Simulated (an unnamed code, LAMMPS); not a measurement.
# Site preference of a vacancy of O in glassy 75Sc2O3-25SiO2 (mol %) (72 atoms)

At which site of glassy 75Sc2O3-25SiO2 (mol %) (72 atoms) does a vacancy of O cost least, and what about the site decides it?

Program: the unnamed code. Level of theory: Kohn-Sham DFT, PBE, PAW (set soft_2), plane waves. Results are calculated unless marked as measured.

## Step 1: Starting point

The cell holds 72 atoms: 24 Sc, 4 Si and 44 O. Cell: a = 9.748 Å, b = 9.748 Å, c = 9.748 Å, α = 90.0°, β = 90.0°, γ = 90.0°. 72 atoms (24 Sc, 4 Si, 44 O) placed at random at 3.36 g/cm³, melted at 4000 K for 10 ps at fixed volume with the Morse and Coulomb pair potential with partial charges (Pedone, Malavasi, Menziani, Cormack and Segre, J. Phys. Chem. B 110, 11780 (2006)). Quenched from 4000 K to 300 K at 20 K/ps and fixed volume, held 10 ps at zero pressure.

Limits known from the start: The quench rate of 20 K/ps is orders of magnitude faster than experiment, which tends to freeze in extra defects. The starting topology of bonds comes from the classical model, and needn't be the one that DFT or experiment would give. The Brillouin zone is sampled at Γ only, in a cell whose shortest periodic width is 10 Å.

## Step 2: Single point at the start

The forces at the start show how far the geometry lies from a minimum of this functional.

File input.yaml:

```yaml
crystal:
  lattice:
    - [9.74808, 0.0, 0.0]
    - [0.0, 9.74808, 0.0]
    - [0.0, 0.0, 9.74808]
  atoms:
    - { symbol: Sc, position: [0.66878, 0.38071, 0.20351] }
    - { symbol: Sc, position: [0.45256, 0.98312, 0.96229] }
    - { symbol: Sc, position: [0.65712, 0.25767, 0.90897] }
    - { symbol: Sc, position: [0.49325, 0.24755, 0.45711] }
    - { symbol: Sc, position: [0.0397, 0.31456, 0.18139] }
    - { symbol: Sc, position: [0.3072, 0.39302, 0.89873] }
    - { symbol: Sc, position: [0.18589, 0.77987, 0.4447] }
    - { symbol: Sc, position: [0.79714, 0.31703, 0.57862] }
    - { symbol: Sc, position: [0.17715, 0.39765, 0.51534] }
    - { symbol: Sc, position: [0.78183, 0.68849, 0.63337] }
    - { symbol: Sc, position: [0.24952, 0.03601, 0.63246] }
    - { symbol: Sc, position: [0.45162, 0.89775, 0.34148] }
    - { symbol: Sc, position: [0.49751, 0.59618, 0.61895] }
    - { symbol: Sc, position: [0.98247, 0.56309, 0.34854] }
    - { symbol: Sc, position: [0.86262, 0.54398, 0.96392] }
    - { symbol: Sc, position: [0.03998, 0.95185, 0.20477] }
    - { symbol: Sc, position: [0.60609, 0.97576, 0.67748] }
    - { symbol: Sc, position: [0.37202, 0.5216, 0.26834] }
    - { symbol: Sc, position: [0.54722, 0.64467, 0.92713] }
    - { symbol: Sc, position: [0.72066, 0.04146, 0.25848] }
    - { symbol: Sc, position: [0.23724, 0.70448, 0.07329] }
    - { symbol: Sc, position: [0.31728, 0.19708, 0.13198] }
    - { symbol: Sc, position: [0.10758, 0.59391, 0.75644] }
    - { symbol: Sc, position: [0.01993, 0.24029, 0.79935] }
    - { symbol: Si, position: [0.9155, 0.00586, 0.53612] }
    - { symbol: Si, position: [0.09286, 0.9049, 0.86064] }
    - { symbol: Si, position: [0.66154, 0.68489, 0.34263] }
    - { symbol: Si, position: [0.79087, 0.89256, 0.96158] }
    - { symbol: O, position: [0.15946, 0.44283, 0.29658] }
    - { symbol: O, position: [0.92274, 0.89646, 0.85764] }
    - { symbol: O, position: [0.7549, 0.73786, 0.98914] }
    - { symbol: O, position: [0.12862, 0.05453, 0.80952] }
    - { symbol: O, position: [0.85769, 0.33541, 0.88478] }
    - { symbol: O, position: [0.70161, 0.19168, 0.11834] }
    - { symbol: O, position: [0.12703, 0.88337, 0.01855] }
    - { symbol: O, position: [0.12521, 0.13509, 0.22941] }
    - { symbol: O, position: [0.88097, 0.45294, 0.19065] }
    - { symbol: O, position: [0.32478, 0.7288, 0.27633] }
    - { symbol: O, position: [0.40911, 0.79111, 0.9994] }
    - { symbol: O, position: [0.43885, 0.22039, 0.96109] }
    - { symbol: O, position: [0.37737, 0.49149, 0.4902] }
    - { symbol: O, position: [0.68706, 0.49487, 0.61519] }
    - { symbol: O, position: [0.90259, 0.60078, 0.76422] }
    - { symbol: O, position: [0.68566, 0.30333, 0.3968] }
    - { symbol: O, position: [0.9261, 0.15328, 0.62555] }
    - { symbol: O, position: [0.41725, 0.00342, 0.75077] }
    - { symbol: O, position: [0.88662, 0.02458, 0.37742] }
    - { symbol: O, position: [0.06746, 0.93986, 0.53183] }
    - { symbol: O, position: [0.05126, 0.76396, 0.29066] }
    - { symbol: O, position: [0.15514, 0.38948, 0.73681] }
    - { symbol: O, position: [0.64444, 0.46655, 0.99688] }
    - { symbol: O, position: [0.16908, 0.79093, 0.76921] }
    - { symbol: O, position: [0.58556, 0.56081, 0.26421] }
    - { symbol: O, position: [0.56348, 0.72526, 0.47362] }
    - { symbol: O, position: [0.8014, 0.90921, 0.60103] }
    - { symbol: O, position: [0.41134, 0.02066, 0.1764] }
    - { symbol: O, position: [0.97117, 0.38625, 0.47841] }
    - { symbol: O, position: [0.59887, 0.75395, 0.74163] }
    - { symbol: O, position: [0.15016, 0.27669, 0.00233] }
    - { symbol: O, position: [0.32974, 0.90299, 0.49878] }
    - { symbol: O, position: [0.07864, 0.59448, 0.97625] }
    - { symbol: O, position: [0.43196, 0.31138, 0.25626] }
    - { symbol: O, position: [0.57416, 0.04965, 0.43551] }
    - { symbol: O, position: [0.11512, 0.61131, 0.5442] }
    - { symbol: O, position: [0.29088, 0.21413, 0.53363] }
    - { symbol: O, position: [0.63858, 0.21078, 0.69063] }
    - { symbol: O, position: [0.64294, 0.82545, 0.25727] }
    - { symbol: O, position: [0.86361, 0.9658, 0.10053] }
    - { symbol: O, position: [0.80483, 0.6639, 0.40856] }
    - { symbol: O, position: [0.33012, 0.51994, 0.06205] }
    - { symbol: O, position: [0.41273, 0.54871, 0.79648] }
    - { symbol: O, position: [0.66592, 0.98704, 0.90807] }
kpoints:
  mp_grid: { grid: [1, 1, 1] }
hamiltonian:
  xc: pbe
scf:
  occupations: { method: gaussian, width: 0.05 }
output:
  forces: true
```

Started as:

```bash
$ dft run input.yaml --threads 4 --pin off --max-ram 8192MiB --backend cpu --events-out ev --progress --plain --runs-dir out
```

Numbers of over 12 decimals in the logs are rounded to 6 here.

What it wrote:

```text
[...]
Pseudopotentials: kind: paw
Pseudopotential: Sc, paw, valence charge 11, recommended cutoff 420 eV (normal), Sc.paw
Pseudopotential: Si, paw, valence charge 4, recommended cutoff 420 eV (normal), Si.paw
Pseudopotential: O, paw, valence charge 6, recommended cutoff 420 eV (normal), O.paw
[... 5 lines on functional and potentials left out ...]
Crystal: 72 atoms, lattice volume = 926.312 Å³
Basis set: ecut = 420 eV, 18037 PW (Γ), exchange–correlation on 144×144×144 points (8 copies of the dense FFT grid, shifted against one another)
Bands: 344, of which v1, the nominal top of the filled ones, is band 272 counted from 1 (271 counted from 0)
Symmetry: 1 space group operations
Space group: P1 (ITA 1), of the structure as read, at distance tolerance 9.7e-5 Å
k-points: 1
[... 7 lines on functional and potentials left out ...]
Initial density: superposition of atomic densities (neutral atoms: chi_scale 0, normalization atom), corrected by the library's trained network
Initial wavefunctions: pseudopotential atomic-orbital guess
[...]
SCF iter   1: F=—  HF=-78892.380573 eV  |F-HF|=—  |Δ(HF+E_count)|=         —  Δρ=3.02e-3  dr2=8.34e-2  ethr=1.77e-3  ⟨swp⟩=5.0  Hψ=1278  notcnv=0  defer=18
preconditioner: auto → Resta (q_TF=auto, 2.497 Å⁻¹)  ε∞=3.7  [insulator: Δε(μ)=3.238 eV  Ē_g=16.595 eV  σ=0.050 eV  W_gap=1.00  n_scr=250 (ndim 8)  ℏωp=27.2 eV  f_vac=0.056  D(μ)=0.00/eV (n_scr^D=0)  ε∞_Penn≈3.7]
SCF iter   2: F=—  HF=-78892.374483 eV  |F-HF|=—  |Δ(HF+E_count)|=   6.09e-3  Δρ=1.55e-3  dr2=1.46e-2  ethr=1.53e-5  ⟨swp⟩=2.0  Hψ=537  notcnv=0  defer=19
SCF iter   3: F=—  HF=-78892.376998 eV  |F-HF|=—  |Δ(HF+E_count)|=   2.51e-3  Δρ=7.43e-4  dr2=4.50e-3  ethr=2.69e-6  ⟨swp⟩=2.0  Hψ=429  notcnv=0
automatic band count: iteration 3 solves 315 bands in place of 344: the levels show a gap, and the empty bands left out lie too high to hold charge; the band table lists the bands solved (type scf.n_extra_bands for more)
SCF iter   4: F=—  HF=-78892.378519 eV  |F-HF|=—  |Δ(HF+E_count)|=   1.52e-3  Δρ=2.11e-4  dr2=4.30e-4  ethr=8.27e-7  ⟨swp⟩=2.0  Hψ=417  notcnv=0
SCF iter   5: F=—  HF=-78892.378694 eV  |F-HF|=—  |Δ(HF+E_count)|=   1.75e-4  Δρ=1.02e-4  dr2=9.64e-5  ethr=7.91e-8  ⟨swp⟩=2.0  Hψ=446  notcnv=0
[...]
SCF iter   9: F=—  HF=-78892.380486 eV  |F-HF|=—  |Δ(HF+E_count)|=   6.13e-7  Δρ=3.66e-6  dr2=1.29e-7  ethr=1.21e-10  ⟨swp⟩=2.0  Hψ=413  notcnv=0  defer=34
SCF iter  10: F=-78892.380486 eV  HF=-78892.380486 eV  |F-HF|=3.49e-10  |Δ(HF+E_count)|=   7.95e-8  Δρ=1.62e-6  dr2=2.52e-8  ethr=1.84e-11  ⟨swp⟩=4.0  Hψ=965  notcnv=0
SCF 1 converged in 10 iterations: F = -78892.380486 eV  dr2 = 2.52e-8
[...]
SCF converged after 10 iterations
Free energy (F): -78892.380486 eV
Harris-Foulkes:  -78892.380486 eV  (|F-HF|=3.49e-10)
Internal energy: -78892.380486 eV  (E = F + TS)
E sigma→0 (E₀):  -78892.380486 eV
Fermi energy:    8.578724 eV
--- Per-component energies (eV) ---
[...]
Σ components = -78892.380486   (vs F -78892.380486, Δ=0.00e0)
--- Forces (eV/Å), atoms counted from 1 ---
  atom   1  Sc     0.57274439    -0.65321847     0.37544863
  atom   2  Sc     0.26285043    -0.10735784    -0.47834382
  atom   3  Sc     0.20449987     0.25289704    -0.12147716
  atom   4  Sc    -0.12902010    -0.23083466     0.06044644
[...]
atom  72  O     -1.52930576     0.90932683    -0.68233665
  max |Σ_I F_I| component: 2.95e-5 eV/Å
```

Elapsed: 7.3 s, on 4 threads of Arm Neoverse V2, shared host; peak memory 1.2 GiB; 27 s of CPU time.

In the SCF lines HF is the Harris–Foulkes energy and dr2 the Hartree energy of the density residual, in eV; the loop may stop once dr2 is under the threshold and the program's other checks hold. Hψ counts applications of the Hamiltonian.

The r.m.s. force at the start is 0.83 eV/Å.

## Step 3: Relaxation

With the cell held, the atoms are moved downhill towards a nearby minimum.

File input.yaml:

```yaml
crystal:
  lattice:
    - [9.74808, 0.0, 0.0]
    - [0.0, 9.74808, 0.0]
    - [0.0, 0.0, 9.74808]
  atoms:
    [... the 72 atom lines of step 2 ...]
kpoints:
  mp_grid: { grid: [1, 1, 1] }
hamiltonian:
  xc: pbe
scf:
  occupations: { method: gaussian, width: 0.05 }
output:
  forces: true
relax:
  f_tol: 0.05
  max_steps: 120
```

What it wrote:

```text
[...]
Crystal: 72 atoms, lattice volume = 926.312 Å³
Basis set: ecut = 420 eV, 18037 PW (Γ), exchange–correlation on 144×144×144 points (8 copies of the dense FFT grid, shifted against one another)
Bands: 344, of which v1, the nominal top of the filled ones, is band 272 counted from 1 (271 counted from 0)
Symmetry: 1 space group operations
[...]
k-points: 1
[...]
SCF iter   1: F=—  HF=-78892.380573 eV  |F-HF|=—  |Δ(HF+E_count)|=         —  Δρ=3.02e-3  dr2=8.34e-2  ethr=1.77e-3  ⟨swp⟩=5.0  Hψ=1278  notcnv=0  defer=18
[...]
SCF iter   6: F=-78892.380472 eV  HF=-78892.380475 eV  |F-HF|=3.16e-6  |Δ(HF+E_count)|=   3.53e-5  Δρ=5.58e-5  dr2=2.80e-5  ethr=1.15e-8  ⟨swp⟩=4.0  Hψ=861  notcnv=0
SCF 1 converged in 6 iterations: F = -78892.380472 eV  dr2 = 2.80e-5
[...]
relax step   1: F+E_penalty+E_count = -78892.38047153 eV  Δ(F+E_penalty+E_count) = +0.000e0 eV  max|allowed force component| = 3.137e0 eV/Å  Δτ_max = 0.0000 Å  (6 SCF iters, dr2 threshold 6.25e-5 eV, accepted)
[...]
relax step   2: F+E_penalty+E_count = -78895.11436492 eV  Δ(F+E_penalty+E_count) = -2.734e0 eV  max|allowed force component| = 1.655e0 eV/Å  Δτ_max = 0.1938 Å  (8 SCF iters, dr2 threshold 1.00e-4 eV, accepted)
[...]
relax step   3: F+E_penalty+E_count = -78896.23551328 eV  Δ(F+E_penalty+E_count) = -1.121e0 eV  max|allowed force component| = 4.579e-1 eV/Å  Δτ_max = 0.2000 Å  (7 SCF iters, dr2 threshold 1.00e-4 eV, accepted)
relax step   4: F+E_penalty+E_count = -78896.37338436 eV  Δ(F+E_penalty+E_count) = -1.379e-1 eV  max|allowed force component| = 2.729e-1 eV/Å  Δτ_max = 0.2000 Å  (7 SCF iters, dr2 threshold 1.60e-5 eV, accepted)
relax step   5: F+E_penalty+E_count = -78896.40004979 eV  Δ(F+E_penalty+E_count) = -2.667e-2 eV  max|allowed force component| = 5.898e-2 eV/Å  Δτ_max = 0.0554 Å  (7 SCF iters, dr2 threshold 5.70e-6 eV, accepted)
relax step   6: F+E_penalty+E_count = -78896.39480171 eV  Δ(F+E_penalty+E_count) = +5.248e-3 eV  max|allowed force component| = 1.458e-1 eV/Å  Δτ_max = 0.1156 Å  (9 SCF iters, rejected (line search))
[...]
relax step   7: F+E_penalty+E_count = -78896.40337726 eV  Δ(F+E_penalty+E_count) = -3.327e-3 eV  max|allowed force component| = 1.286e-2 eV/Å  Δτ_max = 0.0251 Å  (9 SCF iters, accepted)
SCF converged after 9 iterations
Free energy (F): -78896.403377 eV
[...]
Internal energy: -78896.403377 eV  (E = F + TS)
E sigma→0 (E₀):  -78896.403377 eV
Fermi energy:    8.630359 eV
[...]
--- Forces (eV/Å), atoms counted from 1 ---
  atom   1  Sc     0.00063814     0.00286946    -0.00059251
  atom   2  Sc    -0.00137543    -0.00374009     0.00438190
  atom   3  Sc    -0.00219505     0.00025726     0.00550806
  atom   4  Sc     0.00043122     0.00417704    -0.00593244
  atom   5  Sc    -0.00379595    -0.00298167     0.00065257
  atom   6  Sc     0.00259597     0.00445781     0.00046136
  atom   7  Sc    -0.00332755    -0.00376298    -0.00338338
  atom   8  Sc    -0.00019892     0.00453335    -0.00323646
  atom   9  Sc    -0.00154344     0.00371912    -0.00152389
  atom  10  Sc    -0.00731817    -0.00358508     0.00578103
  atom  11  Sc     0.00001613    -0.00010695    -0.00086712
  atom  12  Sc     0.00227688    -0.00135898    -0.00983368
  atom  13  Sc     0.00100373    -0.00206752     0.00220052
  atom  14  Sc    -0.00136982     0.00325817    -0.00428238
[...]
atom  71  O     -0.00096575     0.00159716    -0.00486336
  atom  72  O      0.00050765     0.00067575    -0.00328362
  max |Σ_I F_I| component: 6.93e-5 eV/Å
--- Relaxed structure (7 steps of the walk, 6 accepted, 0 SCFs on fresh bases) ---
  F+E_penalty+E_count = -78896.40337726 eV   max|allowed force component| = 1.286e-2 eV/Å
  atoms:
    - { symbol: Sc, position: [0.679546, 0.385859, 0.202673] }
    - { symbol: Sc, position: [0.458446, 0.978988, 0.948235] }
    - { symbol: Sc, position: [0.663234, 0.261046, 0.911710] }
    - { symbol: Sc, position: [0.482559, 0.256966, 0.463861] }
[...]
- { symbol: O, position: [0.663214, 0.983618, 0.905553] }
```

Run time: 42 s. Hardware: 4 threads; peak memory 1.2 GiB; 2.7 min of CPU time.

The relaxation converged after 7 steps, 4.02 eV below its start, with a largest force component of 0.013 eV/Å.

## Step 4: Single point at the relaxed geometry

The electronic structure is read at the final geometry, in a run of its own.

File input.yaml:

```yaml
crystal:
  lattice:
    - [9.74808, 0.0, 0.0]
    - [0.0, 9.74808, 0.0]
    - [0.0, 0.0, 9.74808]
  atoms:
    - { symbol: Sc, position: [0.67955, 0.38586, 0.20267] }
    - { symbol: Sc, position: [0.45845, 0.97899, 0.94824] }
    - { symbol: Sc, position: [0.66323, 0.26105, 0.91171] }
    - { symbol: Sc, position: [0.48256, 0.25697, 0.46386] }
    - { symbol: Sc, position: [0.04925, 0.31559, 0.17662] }
    - { symbol: Sc, position: [0.31306, 0.39095, 0.91017] }
    [... 60 atom lines left out ...]
    - { symbol: O, position: [0.64566, 0.84798, 0.2613] }
    - { symbol: O, position: [0.84337, 0.96725, 0.11285] }
    - { symbol: O, position: [0.80985, 0.66824, 0.41174] }
    - { symbol: O, position: [0.35347, 0.52381, 0.06731] }
    - { symbol: O, position: [0.40796, 0.53197, 0.79593] }
    - { symbol: O, position: [0.66321, 0.98362, 0.90555] }
kpoints:
  mp_grid: { grid: [1, 1, 1] }
hamiltonian:
  xc: pbe
scf:
  occupations: { method: gaussian, width: 0.05 }
output:
  forces: true
  stress: true
  populations: true
  dos:
    method: { smearing: { sigma: 0.15 } }
    de: 0.1
    projected: { site_lists: { O: [O], Sc: [Sc], Si: [Si] } }
  eigenvalues: true
  write_density: true
  write_potential: true
  volumetric_format: npy
```

What it wrote:

```text
[...]
Crystal: 72 atoms, lattice volume = 926.312 Å³
Basis set: ecut = 420 eV, 18037 PW (Γ), exchange–correlation on 144×144×144 points (8 copies of the dense FFT grid, shifted against one another)
Bands: 344, of which v1, the nominal top of the filled ones, is band 272 counted from 1 (271 counted from 0)
Symmetry: 1 space group operations
[...]
k-points: 1
[...]
SCF iter   1: F=—  HF=-78896.402208 eV  |F-HF|=—  |Δ(HF+E_count)|=         —  Δρ=2.81e-3  dr2=7.07e-2  ethr=1.77e-3  ⟨swp⟩=5.0  Hψ=1302  notcnv=0
[...]
SCF iter   9: F=-78896.403373 eV  HF=-78896.403373 eV  |F-HF|=4.46e-8  |Δ(HF+E_count)|=   3.01e-7  Δρ=2.32e-6  dr2=5.48e-8  ethr=1.84e-11  ⟨swp⟩=14.0  Hψ=2608  notcnv=0
SCF 1 converged in 9 iterations: F = -78896.403373 eV  dr2 = 5.48e-8
[...]
SCF converged after 9 iterations
Free energy (F): -78896.403373 eV
[...]
Internal energy: -78896.403373 eV  (E = F + TS)
E sigma→0 (E₀):  -78896.403373 eV
Fermi energy:    8.630360 eV
[...]
--- Forces (eV/Å), atoms counted from 1 ---
  atom   1  Sc     0.00029249     0.00227808    -0.00048001
  atom   2  Sc    -0.00209314    -0.00377859     0.00365795
  atom   3  Sc    -0.00166637    -0.00058967     0.00515323
  atom   4  Sc     0.00057356     0.00369864    -0.00553211
  atom   5  Sc    -0.00403280    -0.00325974     0.00072766
  atom   6  Sc     0.00237880     0.00460078     0.00065582
  atom   7  Sc    -0.00436542    -0.00451823    -0.00359744
  atom   8  Sc    -0.00151447     0.00504018    -0.00270727
  atom   9  Sc    -0.00116367     0.00405941    -0.00119481
  atom  10  Sc    -0.00680019    -0.00472053     0.00685257
  atom  11  Sc     0.00009398    -0.00029804     0.00018473
  atom  12  Sc     0.00347767    -0.00169297    -0.00960828
  atom  13  Sc     0.00174071    -0.00238861     0.00139969
  atom  14  Sc    -0.00122403     0.00405447    -0.00378615
[...]
atom  71  O     -0.00169557     0.00093189    -0.00368539
  atom  72  O      0.00145995     0.00012512    -0.00300114
  max |Σ_I F_I| component: 1.09e-4 eV/Å
--- Stress (GPa, compression-positive) ---
        0.056229      -1.013228      -0.642325
       -1.013228      -1.378446       0.542233
       -0.642324       0.542233      -2.204528
  P = ⅓ Tr σ = -1.1756 GPa (-11.756 kbar)
--- Band table (eV) ---
[...]
--- Löwdin populations: 72 sites ---
  site symbol       q [e]
     0     Sc      9.8105
     1     Sc      9.7795
     2     Sc      9.7483
[...]
71      O      6.7747
  spilling = 0.004541 (of n_electrons = 544.000000)
```

Wall time 12 s (4 threads); peak memory 1.3 GiB; 44 s of CPU time.

Read from the output:

```yaml
free_energy: -78896.4034 eV
free_energy_per_atom: -1095.7834 eV/atom
scf_cycles: 9
pressure: -1.176 GPa
r_m_s_force_component: 0.00403 eV/Å
longest_force: 0.01448 eV/Å
fermi_energy: 8.63 eV
spacing_of_highest_filled_and_lowest_empty_level: 3.848 eV
spilling_of_the_projection: 0.004541
```

(Part 1 of 2 ends here.)

[Logs are printed without paths, hosts, clocks, repeated set-up lines and the standing remarks that a program may print on its own settings, such as how far it seeks lower states.]

[Hosts, paths, dates, database ids (printed as entryN), source tags and the programs' standing remarks are cut or masked in the printed files.]
